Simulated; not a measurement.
## Moving the knobs of a GW run on GeS (Pnma)

Aim: change settings of a G0W0 run on GeS (Pnma) and see what moves.

Main program and level: unnamed code; G0W0 on PBE, plane waves, PAW.

Most raw output is cut from this account.

## Step 1: Set-up

It takes space group Pnma (No. 62, orthorhombic). Conventional cell: a = 10.481 Å, b = 3.646 Å, c = 4.299 Å, α = 90.00°, β = 90.00°, γ = 90.00°. Nearest to Ge lie 3 S at 2.44 to 2.45 Å. Nearest to S lie 3 Ge at 2.44 to 2.45 Å. Farther neighbours and most contacts between anions are not listed.

As a file:

```cif
data_structure
_symmetry_space_group_name_H-M 'P 1'
_symmetry_Int_Tables_number 1
_cell_length_a 10.4810
_cell_length_b 3.6460
_cell_length_c 4.2990
_cell_angle_alpha 90.000
_cell_angle_beta 90.000
_cell_angle_gamma 90.000
_cell_volume 164.28
loop_
_atom_site_label
_atom_site_type_symbol
_atom_site_fract_x
_atom_site_fract_y
_atom_site_fract_z
_atom_site_occupancy
Ge1 Ge 0.12210 0.25000 0.12770 1
Ge2 Ge 0.37790 0.75000 0.62770 1
Ge3 Ge 0.62210 0.25000 0.37230 1
Ge4 Ge 0.87790 0.75000 0.87230 1
S5 S 0.84950 0.25000 0.50230 1
S6 S 0.65050 0.75000 0.00230 1
S7 S 0.34950 0.25000 0.99770 1
S8 S 0.15050 0.75000 0.49770 1
```

The cell and positions come from the Crystallography Open Database and are kept as given unless a step says otherwise. The default PAW set here is soft_2. Its files were made with PBE.

## Step 2: The base run: 2×4×4 mesh, 490 empty bands, screening to 120 eV

G0W0 replaces the xc potential by the self-energy, built once from these orbitals. Only a window of levels is corrected, while the sums run over the empty bands that the input names.

Contents of input.yaml:

```yaml
crystal:
  lattice:
    - [10.481, 0.0, 0.0]
    - [0.0, 3.646, 0.0]
    - [0.0, 0.0, 4.299]
  atoms:
    - { symbol: Ge, position: [0.1221, 0.25, 0.1277] }
    - { symbol: Ge, position: [0.3779, 0.75, 0.6277] }
    - { symbol: Ge, position: [0.6221, 0.25, 0.3723] }
    - { symbol: Ge, position: [0.8779, 0.75, 0.8723] }
    - { symbol: S, position: [0.8495, 0.25, 0.5023] }
    - { symbol: S, position: [0.6505, 0.75, 0.0023] }
    - { symbol: S, position: [0.3495, 0.25, 0.9977] }
    - { symbol: S, position: [0.1505, 0.75, 0.4977] }
kpoints:
  mp_grid: { grid: [2, 4, 4] }
hamiltonian:
  xc: pbe
scf:
  occupations: { method: fixed }
gw:
  n_empty_bands: 490
  ecut_chi: 120
  qp_bands: [v2, c2]
  qp_kpoints: band_edges
  screening: { model: contour_deformation }
```

Launch:

```bash
dft run input.yaml --threads 2 --pin off --max-ram 92160MiB --backend cuda --events-out ev --progress --plain --runs-dir out --devices 1 --max-vram 13GiB  # rebuilt from the run's record
```

It took 30 s on 1 × NVIDIA H100 80GB HBM3 (shared by 6 runs) with 2 threads of AMD EPYC 7R13 (Zen 3), shared host; peak memory 2.4 GiB; 46 s of CPU time.

This step gave:

- bands summed: 530
- RPA ε∞ on this mesh (eigenvalues): 11.06, 11.59, 16.03
- plane waves in the screening matrix: 487
- q-points in the mesh: 32
- G0W0 gap on the mesh: 1.529 eV
- k of the valence top: 0, 0, 0
- k of the conduction bottom: 0, 0, 0
- starting gap on the mesh: 1.127 eV
- Z at the valence top: 0.7481
- Z at the conduction bottom: 0.7743
- least direct G0W0 gap on the computed points: 1.529 eV

The gap on the mesh goes from 1.13 eV to 1.53 eV, a correction of +0.40 eV. Between the two edge states, bare exchange in place of the xc potential would open the gap by 5.19 eV, and correlation takes back 4.79 eV.

## Step 3: Variant: low screening cutoff

input.yaml: that of step 2 with these lines changed.

```diff
@@ -22,3 +22,3 @@
   n_empty_bands: 490
-  ecut_chi: 120
+  ecut_chi: 40
   qp_bands: [v2, c2]
```

The job ended after 48 s (1 × NVIDIA H100 80GB HBM3 (shared by 6 runs) with 2 threads; peak memory 1.9 GiB; 75 s of CPU time).

Against the base:

```tsv
setting	base	variant
screening cutoff (eV)	120	40
```

```tsv
quantity	variant	base
starting gap on the mesh	1.127	1.127
G0W0 gap on the mesh	1.342	1.529
least direct G0W0 gap on the computed points	1.342	1.529
Z at the valence top	0.758	0.748
Z at the conduction bottom	0.779	0.774
```

## Step 4: Variant: larger pair-density box

input.yaml: that of step 3 with these lines changed.

```diff
@@ -21,4 +21,4 @@
 gw:
-  n_empty_bands: 490
-  ecut_chi: 40
+  n_empty_bands: 373
+  ecut_chi: 100
   qp_bands: [v2, c2]
@@ -26 +26,2 @@
   screening: { model: contour_deformation }
+  ecutfock_ratio: 2
```

Elapsed: 29 s, on 1 × NVIDIA H100 80GB HBM3 (shared by 6 runs) with 2 threads; peak memory 1.9 GiB.

The G0W0 gap on the mesh is 1.499 eV.

Against the base:

```tsv
setting	base	variant
empty bands	490	373
screening cutoff (eV)	120	100
ecutfock ratio	-	2
```

```tsv
quantity	variant	base
starting gap on the mesh	1.127	1.127
G0W0 gap on the mesh	1.499	1.529
least direct G0W0 gap on the computed points	1.499	1.529
Z at the valence top	0.749	0.748
Z at the conduction bottom	0.774	0.774
```

## Step 5: Results

```json
{"base": "1.53 eV, 30 s", "low screening cutoff": "1.34 eV, 48 s", "larger pair-density box": "1.50 eV, 29 s"}
```

In words: Low screening cutoff: the gap moves by −0.19 eV; such settings are too crude to quote. Larger pair-density box: the gap moves by −0.03 eV. The variant differs from the base in empty bands, screening cutoff and ecutfock ratio together, so the change can't be laid to one of them. All runs here use a coarse mesh and modest cutoffs; they test settings and are not final values. The 2×4×4 mesh is coarse for this cell (its supercell is 15 Å along the shortest edge). The RPA ε∞ on it, from the PBE start, is 11.06, 11.59 and 16.03; such meshes misread the long-range screening, most where the gap is narrow. The many-body steps are scalar-relativistic: spin-orbit coupling is not in them.

[Paths, hosts, dates, memory and timing lines, banners, echoed tables and standing remarks are left out of the program output.]

[Logs are printed without paths, hosts, clocks, repeated set-up lines and the standing remarks that a program may print on its own settings, such as how far it seeks lower states.]

[Runs of the session that timed out or met a known fault of the program may be left out.]

[Cells called generated may have been cut or substituted from an entry of the Crystallography Open Database or the Materials Project.]

[Hosts, paths, dates, database ids (printed as entryN), source tags and the programs' standing remarks are cut or masked in the printed files.]
